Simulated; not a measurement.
# Te_O (−1) in a 80-atom cell of Al2O3 (R-3c)

Aim: the structure, spin and electronic states of Te_O in Al2O3 (R-3c) with charge −1. The model is a cell of 80 host atoms with 1 O taken out and 1 Te put in.

Main program and level: unnamed code; plane-wave PAW DFT, PBEsol; relaxation and single points of a defect supercell at fixed charge in a uniform background.

## (1) Set-up

The cell holds 80 atoms: 32 Al, 47 O and 1 Te. Cell: a = 10.278 Å, b = 10.278 Å, c = 10.278 Å, α = 55.3°, β = 55.3°, γ = 55.3°. It derives from Al2O3 (space group R-3c). Nearest the centre at fractional (0.625, 0.278, 0.472): Te49 at 0.00 Å, Al2 at 1.86 Å, Al41 at 1.86 Å, Al53 at 1.97 Å, Al54 at 1.97 Å, O16 at 2.53 Å, O80 at 2.53 Å, O58 at 2.62 Å. The cell carries charge −1.

Screening for the image-charge correction: ε∞ = (3.29, 3.29, 3.26), ε0 = (9.66, 9.66, 11.75), from a response run on this crystal (DFPT, PBEsol) at that run's own cell.

The cell's shortest repeat is 9.5 Å.

The total moment is held at 1 μB.

## (2) Geometry, PBEsol

Random displacements of about 0.05 Å break the site symmetry at the start, so that the relaxation can reach a distorted minimum if there is one. Forces are taken at one point at (¼, ¼, ¼). The cell holds 1 electron more than the neutral one, with a uniform background that keeps it neutral on the whole. The electron count is odd, so at least one spin is unpaired; this run locks the moment at 1 μB.

The input, qm1_M1.relax/input.yaml:

```yaml
crystal:
  lattice:
    - [4.77330533, 2.75586912, 8.67524507]
    - [-4.77330533, 2.75586912, 8.67524507]
    - [0.0, -5.51173823, 8.67524507]
  atoms:
    - { symbol: Al, position: [0.3239766, 0.3239766, 0.3239766] }
    - { symbol: Al, position: [0.4260234, 0.4260234, 0.4260234] }
    - { symbol: Al, position: [0.0739766, 0.0739766, 0.0739766] }
    - { symbol: Al, position: [0.1760234, 0.1760234, 0.1760234] }
    - { symbol: O, position: [0.22208415, 0.02791585, 0.375] }
    - { symbol: O, position: [0.47208415, 0.125, 0.27791585] }
    - { symbol: O, position: [0.02791585, 0.375, 0.22208415] }
    - { symbol: O, position: [0.375, 0.22208415, 0.02791585] }
    - { symbol: O, position: [0.125, 0.27791585, 0.47208415] }
    - { symbol: O, position: [0.27791585, 0.47208415, 0.125] }
    - { symbol: Al, position: [0.3239766, 0.3239766, 0.8239766] }
    - { symbol: Al, position: [0.4260234, 0.4260234, 0.9260234] }
    - { symbol: Al, position: [0.0739766, 0.0739766, 0.5739766] }
    - { symbol: Al, position: [0.1760234, 0.1760234, 0.6760234] }
    - { symbol: O, position: [0.22208415, 0.02791585, 0.875] }
    - { symbol: O, position: [0.47208415, 0.125, 0.77791585] }
    - { symbol: O, position: [0.02791585, 0.375, 0.72208415] }
    - { symbol: O, position: [0.375, 0.22208415, 0.52791585] }
    - { symbol: O, position: [0.125, 0.27791585, 0.97208415] }
    - { symbol: O, position: [0.27791585, 0.47208415, 0.625] }
    - { symbol: Al, position: [0.3239766, 0.8239766, 0.3239766] }
    - { symbol: Al, position: [0.4260234, 0.9260234, 0.4260234] }
    - { symbol: Al, position: [0.0739766, 0.5739766, 0.0739766] }
    - { symbol: Al, position: [0.1760234, 0.6760234, 0.1760234] }
    - { symbol: O, position: [0.22208415, 0.52791585, 0.375] }
    - { symbol: O, position: [0.47208415, 0.625, 0.27791585] }
    - { symbol: O, position: [0.02791585, 0.875, 0.22208415] }
    - { symbol: O, position: [0.375, 0.72208415, 0.02791585] }
    - { symbol: O, position: [0.125, 0.77791585, 0.47208415] }
    - { symbol: O, position: [0.27791585, 0.97208415, 0.125] }
    - { symbol: Al, position: [0.3239766, 0.8239766, 0.8239766] }
    - { symbol: Al, position: [0.4260234, 0.9260234, 0.9260234] }
    - { symbol: Al, position: [0.0739766, 0.5739766, 0.5739766] }
    - { symbol: Al, position: [0.1760234, 0.6760234, 0.6760234] }
    - { symbol: O, position: [0.22208415, 0.52791585, 0.875] }
    - { symbol: O, position: [0.47208415, 0.625, 0.77791585] }
    - { symbol: O, position: [0.02791585, 0.875, 0.72208415] }
    - { symbol: O, position: [0.375, 0.72208415, 0.52791585] }
    - { symbol: O, position: [0.125, 0.77791585, 0.97208415] }
    - { symbol: O, position: [0.27791585, 0.97208415, 0.625] }
    - { symbol: Al, position: [0.8239766, 0.3239766, 0.3239766] }
    - { symbol: Al, position: [0.9260234, 0.4260234, 0.4260234] }
    - { symbol: Al, position: [0.5739766, 0.0739766, 0.0739766] }
    - { symbol: Al, position: [0.6760234, 0.1760234, 0.1760234] }
    - { symbol: O, position: [0.72208415, 0.02791585, 0.375] }
    - { symbol: O, position: [0.97208415, 0.125, 0.27791585] }
    - { symbol: O, position: [0.52791585, 0.375, 0.22208415] }
    - { symbol: O, position: [0.875, 0.22208415, 0.02791585] }
    - { symbol: Te, position: [0.625, 0.27791585, 0.47208415] }
    - { symbol: O, position: [0.77791585, 0.47208415, 0.125] }
    - { symbol: Al, position: [0.8239766, 0.3239766, 0.8239766] }
    - { symbol: Al, position: [0.9260234, 0.4260234, 0.9260234] }
    - { symbol: Al, position: [0.5739766, 0.0739766, 0.5739766] }
    - { symbol: Al, position: [0.6760234, 0.1760234, 0.6760234] }
    - { symbol: O, position: [0.72208415, 0.02791585, 0.875] }
    - { symbol: O, position: [0.97208415, 0.125, 0.77791585] }
    - { symbol: O, position: [0.52791585, 0.375, 0.72208415] }
    - { symbol: O, position: [0.875, 0.22208415, 0.52791585] }
    - { symbol: O, position: [0.625, 0.27791585, 0.97208415] }
    - { symbol: O, position: [0.77791585, 0.47208415, 0.625] }
    - { symbol: Al, position: [0.8239766, 0.8239766, 0.3239766] }
    - { symbol: Al, position: [0.9260234, 0.9260234, 0.4260234] }
    - { symbol: Al, position: [0.5739766, 0.5739766, 0.0739766] }
    - { symbol: Al, position: [0.6760234, 0.6760234, 0.1760234] }
    - { symbol: O, position: [0.72208415, 0.52791585, 0.375] }
    - { symbol: O, position: [0.97208415, 0.625, 0.27791585] }
    - { symbol: O, position: [0.52791585, 0.875, 0.22208415] }
    - { symbol: O, position: [0.875, 0.72208415, 0.02791585] }
    - { symbol: O, position: [0.625, 0.77791585, 0.47208415] }
    - { symbol: O, position: [0.77791585, 0.97208415, 0.125] }
    - { symbol: Al, position: [0.8239766, 0.8239766, 0.8239766] }
    - { symbol: Al, position: [0.9260234, 0.9260234, 0.9260234] }
    - { symbol: Al, position: [0.5739766, 0.5739766, 0.5739766] }
    - { symbol: Al, position: [0.6760234, 0.6760234, 0.6760234] }
    - { symbol: O, position: [0.72208415, 0.52791585, 0.875] }
    - { symbol: O, position: [0.97208415, 0.625, 0.77791585] }
    - { symbol: O, position: [0.52791585, 0.875, 0.72208415] }
    - { symbol: O, position: [0.875, 0.72208415, 0.52791585] }
    - { symbol: O, position: [0.625, 0.77791585, 0.97208415] }
    - { symbol: O, position: [0.77791585, 0.97208415, 0.625] }
  host:
    repeats: [2, 2, 2]
    atoms:
      - { symbol: Al, position: [0.6479532, 0.6479532, 0.6479532] }
      - { symbol: Al, position: [0.8520468, 0.8520468, 0.8520468] }
      # ... 8 more atoms of the perfect host
total_charge: -1
basis:
  ecutwfc: 420
  xc_grid: 2
hamiltonian:
  xc: pbesol
  pseudopotentials: { kind: paw, paw: { folder: soft_1 }, xc_functional: pbe }
kpoints:
  mp_grid: { grid: [1, 1, 1], shift: [0.25, 0.25, 0.25] }
magnetization:
  spin_polarized: true
  initial_magnetization: 1
  spin_locking: { lock_magnetization: hard }
scf:
  occupations: { method: fixed }
  max_iter: 100
output:
  forces: true
  charged_corrections:
    epsilon: [3.29, 3.29, 3.26]
    static_epsilon: [9.66, 9.66, 11.75]
    defect_position: [0.625, 0.277916, 0.472084]
relax:
  f_tol: 0.02
  max_steps: 80
  random_displacement: { amplitude: 0.05, seed: 1569 }
checkpoint:
  write: "../qm1_M1.relax.run"
  compress: false
  write_wavefunctions: true
  write_every: 100000
```

Run with:

```console
$ dft run input.yaml --threads 4 --pin off --max-ram 7536MiB --backend cpu --events-out ev --progress --plain --runs-dir out
```

Numbers of over 12 decimals in the logs are rounded to 6 here.

Log:

```text
[... repeated set-up lines and file paths are left out, and long positions are rounded to six places ...]
Engine: dft, aarch64-unknown-linux-gnu
Pseudopotentials: kind: paw
Pseudopotential: Al, paw, valence charge 3, recommended cutoff 420 eV (normal), soft_1/Al.paw
Pseudopotential: O, paw, valence charge 6, recommended cutoff 420 eV (normal), soft_1/O.paw
Pseudopotential: Te, paw, valence charge 16, recommended cutoff 420 eV (normal), soft_1/Te.paw
Functional definition: PBEsol
  exchange = pbesol_x
  correlation = pbesol_c
Crystal: 80 atoms, lattice volume = 684.717 Å³
Basis set: ecut = 420 eV, 13355 PW (Γ), exchange–correlation on 144×144×144 points (8 copies of the dense FFT grid, shifted against one another)
Bands: 278, of which v1, the nominal top of the filled ones, is band 198 counted from 1 (197 counted from 0)
Symmetry: 1 space group operations
k-points: 1
Non-local potential: Al, projectors of the file, l = 0: 2, l = 1: 2, l = 2: 1
Non-local potential: O, projectors of the file, l = 0: 2, l = 1: 2, l = 2: 1
Non-local potential: Te, projectors of the file, l = 0: 2, l = 1: 2, l = 2: 2, l = 3: 1
PAW form: soft (Blöchl's): semilocal exchange-correlation on the pseudo side does not see the compensation charge
PAW frozen core: Al, regenerated for the run's functional, and the local potential with it (the file was generated under x = pbe(κ = 0.804, μ = 0.219515), c = pbe(β = 0.066725))
PAW frozen core: O, regenerated for the run's functional, and the local potential with it (the file was generated under x = pbe(κ = 0.804, μ = 0.219515), c = pbe(β = 0.066725))
PAW frozen core: Te, regenerated for the run's functional, and the local potential with it (the file was generated under x = pbe(κ = 0.804, μ = 0.219515), c = pbe(β = 0.066725))
PAW one-centre angular grid: Al, 110 points (default); XC on 64 Gauss nodes
PAW one-centre angular grid: O, 110 points (default); XC on 64 Gauss nodes
PAW one-centre angular grid: Te, 590 points (default); XC on 64 Gauss nodes
Initial density: superposition of atomic densities (chi_scale 0.1, normalization cell, long waves kept (reshape's long-wave potential 0.72 eV rms))
Starting moments: Σ|m| = 1 μB on 80 of 80 sites
Initial wavefunctions: pseudopotential atomic-orbital guess
Functional: x = pbesol(κ = 0.804, μ = 0.123457), c = pbesol(β = 0.046)
SCF iter   1: F=—  HF=-50161.451035 eV  |F-HF|=—  |Δ(HF+E_count)|=         —  Δρ=5.43e-2 (↑5.43e-2 ↓5.40e-2)  dr2=1.05e2  dr2_m=1.01e-1  M=1.000 μB ∫|m|=1.016 μB  β_m=0.30  ethr=3.10e-3  ⟨swp⟩=8.0  Hψ=2130  notcnv=0  defer=153
preconditioner: auto → Resta (q_TF=auto, 2.489 Å⁻¹)  ε∞=3.4  [insulator: Δε(μ)=0.218 eV  Ē_g=18.067 eV  n_scr=174 (ndim 8)  ℏωp=27.8 eV  f_vac=0.000  ε∞_Penn≈3.4]
spin=Collinear: Resta preconditioning applied to the charge; magnetization (m = ρ↑ − ρ↓) channel mixes plain (no charge-response kernel on spin).
SCF iter   2: F=—  HF=-50140.320902 eV  |F-HF|=—  |Δ(HF+E_count)|=    2.11e1  Δρ=2.90e-2 (↑2.86e-2 ↓2.90e-2)  dr2=3.36e1  dr2_m=1.41e-2  M=1.000 μB ∫|m|=1.005 μB  β_m=0.47  ethr=3.10e-3  ⟨swp⟩=4.0  Hψ=1003  notcnv=0  defer=150
SCF iter   3: F=—  HF=-50130.901718 eV  |F-HF|=—  |Δ(HF+E_count)|=    9.42e0  Δρ=1.06e-2 (↑1.02e-2 ↓1.06e-2)  dr2=2.08e0  dr2_m=1.67e-2  M=1.000 μB ∫|m|=1.032 μB  β_m=0.62  ethr=3.10e-3  ⟨swp⟩=4.5  Hψ=1210  notcnv=0  defer=157
SCF iter   4: F=—  HF=-50130.362033 eV  |F-HF|=—  |Δ(HF+E_count)|=   5.40e-1  Δρ=2.69e-3 (↑2.67e-3 ↓2.69e-3)  dr2=1.12e-1  dr2_m=2.49e-4  M=1.000 μB ∫|m|=1.022 μB  β_m=0.65  ethr=5.25e-4  ⟨swp⟩=3.5  Hψ=876  notcnv=0  defer=157
SCF iter   5: F=—  HF=-50130.355427 eV  |F-HF|=—  |Δ(HF+E_count)|=   6.61e-3  Δρ=8.61e-4 (↑8.12e-4 ↓8.61e-4)  dr2=1.21e-2  dr2_m=7.56e-5  M=1.000 μB ∫|m|=1.023 μB  β_m=0.63  ethr=2.83e-5  ⟨swp⟩=4.0  Hψ=795  notcnv=0  defer=157
SCF iter   6: F=—  HF=-50130.355744 eV  |F-HF|=—  |Δ(HF+E_count)|=   3.17e-4  Δρ=2.98e-4 (↑2.98e-4 ↓2.63e-4)  dr2=1.43e-3  dr2_m=2.69e-5  M=1.000 μB ∫|m|=1.023 μB  β_m=0.75  ethr=3.06e-6  ⟨swp⟩=3.0  Hψ=796  notcnv=0  defer=157
SCF iter   7: F=—  HF=-50130.356887 eV  |F-HF|=—  |Δ(HF+E_count)|=   1.14e-3  Δρ=6.91e-5 (↑6.91e-5 ↓6.56e-5)  dr2=1.04e-4  dr2_m=6.99e-7  M=1.000 μB ∫|m|=1.023 μB  β_m=0.80  ethr=3.61e-7  ⟨swp⟩=2.0  Hψ=851  notcnv=0  defer=157
SCF iter   8: F=—  HF=-50130.356934 eV  |F-HF|=—  |Δ(HF+E_count)|=   4.71e-5  Δρ=3.46e-5 (↑3.46e-5 ↓3.44e-5)  dr2=2.49e-5  dr2_m=4.11e-8  M=1.000 μB ∫|m|=1.023 μB  β_m=0.74  ethr=2.64e-8  ⟨swp⟩=2.0  Hψ=799  notcnv=0  defer=157
SCF iter   9: F=-50130.356933 eV  HF=-50130.356934 eV  |F-HF|=4.17e-7  |Δ(HF+E_count)|=   5.25e-7  Δρ=8.28e-6 (↑8.20e-6 ↓8.28e-6)  dr2=1.59e-6  dr2_m=2.81e-9  M=1.000 μB ∫|m|=1.023 μB  ethr=2.53e-9  ⟨swp⟩=4.0  Hψ=1399  notcnv=0
SCF 1 converged in 9 iterations: F = -50130.356933 eV  dr2 = 1.59e-6
  greatest PAW one-centre occupation: 1.001 electrons in one spin orbital (limit 2), on the Te atom at site 48 (counted from 0), in its partial waves of l = 2
relax step   1: F+E_penalty+E_count = -50130.35693311 eV  Δ(F+E_penalty+E_count) = +0.000e0 eV  max|allowed force component| = 1.939e1 eV/Å  Δτ_max = 0.0000 Å  (9 SCF iters, dr2 threshold 1.00e-5 eV, accepted)
[... the SCF cycles and remarks between the steps are left out from here to the last step ...]
relax step   2: F+E_penalty+E_count = -50139.80256600 eV  Δ(F+E_penalty+E_count) = -9.446e0 eV  max|allowed force component| = 8.062e0 eV/Å  Δτ_max = 0.1949 Å  (6 SCF iters, dr2 threshold 1.00e-4 eV, accepted)
relax step   3: F+E_penalty+E_count = -50144.74829671 eV  Δ(F+E_penalty+E_count) = -4.946e0 eV  max|allowed force component| = 3.359e0 eV/Å  Δτ_max = 0.2000 Å  (6 SCF iters, dr2 threshold 1.00e-4 eV, accepted)
relax step   4: F+E_penalty+E_count = -50145.51074117 eV  Δ(F+E_penalty+E_count) = -7.624e-1 eV  max|allowed force component| = 7.152e-1 eV/Å  Δτ_max = 0.1697 Å  (6 SCF iters, dr2 threshold 1.00e-4 eV, accepted)
relax step   5: F+E_penalty+E_count = -50145.57780630 eV  Δ(F+E_penalty+E_count) = -6.707e-2 eV  max|allowed force component| = 6.971e-2 eV/Å  Δτ_max = 0.0435 Å  (5 SCF iters, dr2 threshold 3.20e-5 eV, accepted)
SCF iter   1: F=—  HF=-50145.579728 eV  |F-HF|=—  |Δ(HF+E_count)|=         —  Δρ=2.06e-4 (↑2.00e-4 ↓2.06e-4)  dr2=1.14e-3  dr2_m=5.36e-7  M=1.000 μB ∫|m|=1.024 μB  β_m=0.30  ethr=4.50e-6  ⟨swp⟩=5.0  Hψ=1080  notcnv=0  defer=157
SCF iter   2: F=—  HF=-50145.579541 eV  |F-HF|=—  |Δ(HF+E_count)|=   1.87e-4  Δρ=1.44e-4 (↑1.39e-4 ↓1.44e-4)  dr2=5.42e-4  dr2_m=3.36e-7  M=1.000 μB ∫|m|=1.024 μB  β_m=0.62  ethr=2.89e-7  ⟨swp⟩=1.0  Hψ=572  notcnv=0  defer=157
SCF iter   3: F=—  HF=-50145.579382 eV  |F-HF|=—  |Δ(HF+E_count)|=   1.59e-4  Δρ=2.91e-5 (↑2.86e-5 ↓2.91e-5)  dr2=1.87e-5  dr2_m=2.74e-8  M=1.000 μB ∫|m|=1.024 μB  β_m=0.62  ethr=1.37e-7  ⟨swp⟩=2.0  Hψ=800  notcnv=0  defer=157
SCF iter   4: F=—  HF=-50145.579847 eV  |F-HF|=—  |Δ(HF+E_count)|=   4.65e-4  Δρ=1.05e-5 (↑1.04e-5 ↓1.05e-5)  dr2=2.12e-6  dr2_m=4.79e-9  M=1.000 μB ∫|m|=1.024 μB  β_m=0.71  ethr=4.73e-9  ⟨swp⟩=2.0  Hψ=704  notcnv=0  defer=151
SCF iter   5: F=—  HF=-50145.579846 eV  |F-HF|=—  |Δ(HF+E_count)|=   3.24e-7  Δρ=2.50e-6 (↑2.46e-6 ↓2.50e-6)  dr2=1.51e-7  dr2_m=2.03e-10  M=1.000 μB ∫|m|=1.024 μB  β_m=0.74  ethr=5.36e-10  ⟨swp⟩=2.0  Hψ=800  notcnv=0  defer=151
SCF iter   6: F=-50145.579846 eV  HF=-50145.579846 eV  |F-HF|=1.35e-8  |Δ(HF+E_count)|=   1.04e-8  Δρ=1.20e-6 (↑1.19e-6 ↓1.20e-6)  dr2=2.59e-8  dr2_m=3.53e-11  M=1.000 μB ∫|m|=1.024 μB  ethr=2.53e-11  ⟨swp⟩=4.0  Hψ=1361  notcnv=0
SCF 6 converged in 6 iterations: F = -50145.579846 eV  dr2 = 2.59e-8
relax step   6: F+E_penalty+E_count = -50145.57984641 eV  Δ(F+E_penalty+E_count) = -2.040e-3 eV  max|allowed force component| = 7.660e-3 eV/Å  Δτ_max = 0.0085 Å  (6 SCF iters, accepted)
NSCF: frozen V_eff on 1 k-points
the band table was solved once a step of the walk had ended and its energy, with any forces and stress, was formed, with the checks that follow a solve (2826 applications of the Hamiltonian). They found nothing against the state; [...]
SCF converged after 6 iterations
Stability checked in part: among states of this total moment the steps that led to this state did not find it unstable. No probe was made; neither looks for a lower state of another moment (fixed_total_moment; see scf.lower_state_search)
Magnetization: 1.0000 μB (198.0000 up, 197.0000 down)
Absolute magnetization: 1.0231 μB (∫|ρ↑−ρ↓|, with the PAW one-centre terms)
Spin contamination: 0.0001 ħ² per cell (⟨S²⟩ above its minimum at these occupations)
Per-site moments (μB) at R_I (Å): [(0.00428139, 0.755994), (0.002621, 0.716606), (0.0038163, 0.763982), [... 77 left out ...]
Free energy (F): -50145.579846 eV
Harris-Foulkes:  -50145.579846 eV  (|F-HF|=1.35e-8)
Internal energy: -50145.579846 eV  (E = F + TS)
E sigma→0 (E₀):  -50145.579846 eV
Fermi energy:    14.338057 (↑ 14.338057, ↓ 10.442611) eV
--- Per-component energies (eV) ---
  E_band       = 410.936515
  E_kinetic    = 9166.008204
  E_local      = -16623.928013  (includes V_loc(G=0)·N_el)
  E_nonlocal   = 2864.607552
  E_hartree    = 6532.033770
  E_xc         = -4758.319787
  E_vxc        = -5460.832320  (∫ρ·V_xc dr)
  E_paw        = -26629.758628  (= ΣΔE_a)
  E_vpaw       = -2599.029778  (= ΣTr[D̂ρ^β])
  E_aug_tail   = 0.037295  (compensation charges beyond the density's cutoff)
  E_ewald      = -20698.906033
  E_core_change = 2.645793  (= ΣΔE_core)
  E_smearing   = -0.000000  (= −TS)
  E_closure    = 0.000000  (closes the sum)
  E_deformation_potential = -19.081951  (in the stress; not in F)
  Σ components = -50145.579846   (vs F -50145.579846, Δ=0.00e0)
--- Forces (eV/Å), atoms counted from 1 ---
  atom   1  Al    -0.00018436    -0.00294699    -0.00030385
  atom   2  Al     0.00105868     0.00181694     0.00513927
  [... 13 atoms left out ...]
  atom  16  O      0.00470420    -0.00464387     0.00334206
  [... 1 atom left out ...]
  atom  18  O      0.00103962     0.00507051     0.00376697
  [... 22 atoms left out ...]
  atom  41  Al    -0.00136871     0.00103622    -0.00766006
  [... 3 atoms left out ...]
  atom  45  O     -0.00290833     0.00111837    -0.00043990
  [... 3 atoms left out ...]
  atom  49  Te     0.00010303     0.00115666     0.00143094
  [... 3 atoms left out ...]
  atom  53  Al     0.00097727     0.00002646    -0.00332334
  atom  54  Al    -0.00137998    -0.00099646     0.00059851
  [... 3 atoms left out ...]
  atom  58  O     -0.00257764    -0.00164844    -0.00251710
  [... 21 atoms left out ...]
  atom  80  O      0.00228385    -0.00653448    -0.00061608
  max |Σ_I F_I| component: 1.72e-5 eV/Å
--- Charged-cell corrections in eV (Makov–Payne, q = -1.000 e, ε = [9.660, 9.660, 11.750]) ---
  F (periodic)     = -50145.579846  (uncorrected; the corrections below are reported, never added to it)
  E_corr1          = +0.228800  (monopole, q²α_M/2ε̄L, of the cell on which ε is isotropic)
  F Makov-Payne    = -50145.351047  (F + E_corr1; no measured alignment; for a localised charge, not one spread in a band: unchecked)
  no potential alignment in this run, which stands beside a crystal: run the host's input off dft write-host-input, and read the two finished runs by dft place-levels (neither reads a slab, a wire or a sheet, whose cell leaves a vacuum)
--- Band table (eV) ---
  k-point 0 ↑: bands = ["-24.5614", "-24.5419", "-24.4561", "-24.4398", [... 270 left out ...] "20.9081", "20.9393", "21.0133", "21.0660"]
  k-point 0 ↓: bands = ["-24.5589", "-24.5396", "-24.4536", "-24.4376", [... 270 left out ...] "20.9490", "20.9767", "21.0507", "21.1060"]
--- Relaxed structure (6 steps of the walk, 6 accepted, 0 SCFs on fresh bases) ---
  F+E_penalty+E_count = -50145.57984641 eV   max|allowed force component| = 7.660e-3 eV/Å
  atoms:
    - { symbol: Al, position: [0.322599, 0.318740, 0.324725] }
    - { symbol: Al, position: [0.374463, 0.477392, 0.413225] }
    [... 13 atoms left out ...]
    - { symbol: O, position: [0.466461, 0.116746, 0.788065] }
    [... 1 atom left out ...]
    - { symbol: O, position: [0.362540, 0.217360, 0.529864] }
    [... 22 atoms left out ...]
    - { symbol: Al, position: [0.876838, 0.336236, 0.272554] }
    [... 3 atoms left out ...]
    - { symbol: O, position: [0.720599, 0.016822, 0.378563] }
    [... 3 atoms left out ...]
    - { symbol: Te, position: [0.625633, 0.298496, 0.450950] }
    [... 3 atoms left out ...]
    - { symbol: Al, position: [0.556800, 0.057109, 0.584824] }
    - { symbol: Al, position: [0.694656, 0.164731, 0.692259] }
    [... 3 atoms left out ...]
    - { symbol: O, position: [0.888952, 0.219712, 0.531855] }
    [... 21 atoms left out ...]
    - { symbol: O, position: [0.784952, 0.961449, 0.632670] }
```

Wall time 1.8 min (4 threads of Arm Neoverse V1, shared host); peak memory 2.3 GiB.

The steps of the relaxation:

| step | energy less that of the first step (eV) | largest force component (eV/Å) |
| --- | --- | --- |
| 1 | 0.0000 | 19.3873 |
| 2 | -9.4456 | 8.0624 |
| 3 | -14.3914 | 3.3595 |
| 4 | -15.1538 | 0.7152 |
| 5 | -15.2209 | 0.0697 |
| 6 | -15.2229 | 0.0077 |

The atoms that moved most (Å, from the sites as typed, ahead of the random displacement, the mean shift of all atoms taken out):

| atom | dx | dy | dz | length |
| --- | --- | --- | --- | --- |
| Al2 | -0.498 | 0.070 | -0.114 | 0.515 |
| Al41 | 0.188 | 0.463 | 0.117 | 0.513 |
| Al53 | -0.008 | -0.154 | -0.203 | 0.255 |
| Al54 | 0.137 | -0.069 | 0.203 | 0.254 |
| O7 | 0.146 | 0.106 | 0.101 | 0.207 |
| O25 | -0.164 | -0.074 | -0.101 | 0.207 |
| Te49 | -0.101 | 0.175 | -0.001 | 0.202 |
| O26 | -0.139 | 0.110 | -0.050 | 0.184 |

The largest force component ends at 0.0077 eV/Å, within the tolerance of 0.02 eV/Å. The energy fell by 15.22 eV, counted from the randomly displaced start.

Neighbours of Te49 at the end:

| atom | distance (Å) |
| --- | --- |
| Al2 | 2.264 |
| Al41 | 2.264 |
| Al53 | 2.357 |
| Al54 | 2.358 |
| O47 | 2.773 |
| O65 | 2.775 |
| O80 | 2.800 |
| O16 | 2.800 |
| O18 | 2.822 |
| O58 | 2.824 |

(Part 1 of 2 ends here.)

[Logs are printed without paths, hosts, clocks, repeated set-up lines and the standing remarks that a program may print on its own settings, such as how far it seeks lower states.]

[Hosts, paths, dates, database ids (printed as entryN), source tags and the programs' standing remarks are cut or masked in the printed files.]

[A defect's name tells the site on which it was built; relaxed atoms can leave that site.]

[For some hosts the program warned that the k-mesh of the response run may be too coarse for force constants and the static dielectric constant; such warnings are not shown here.]
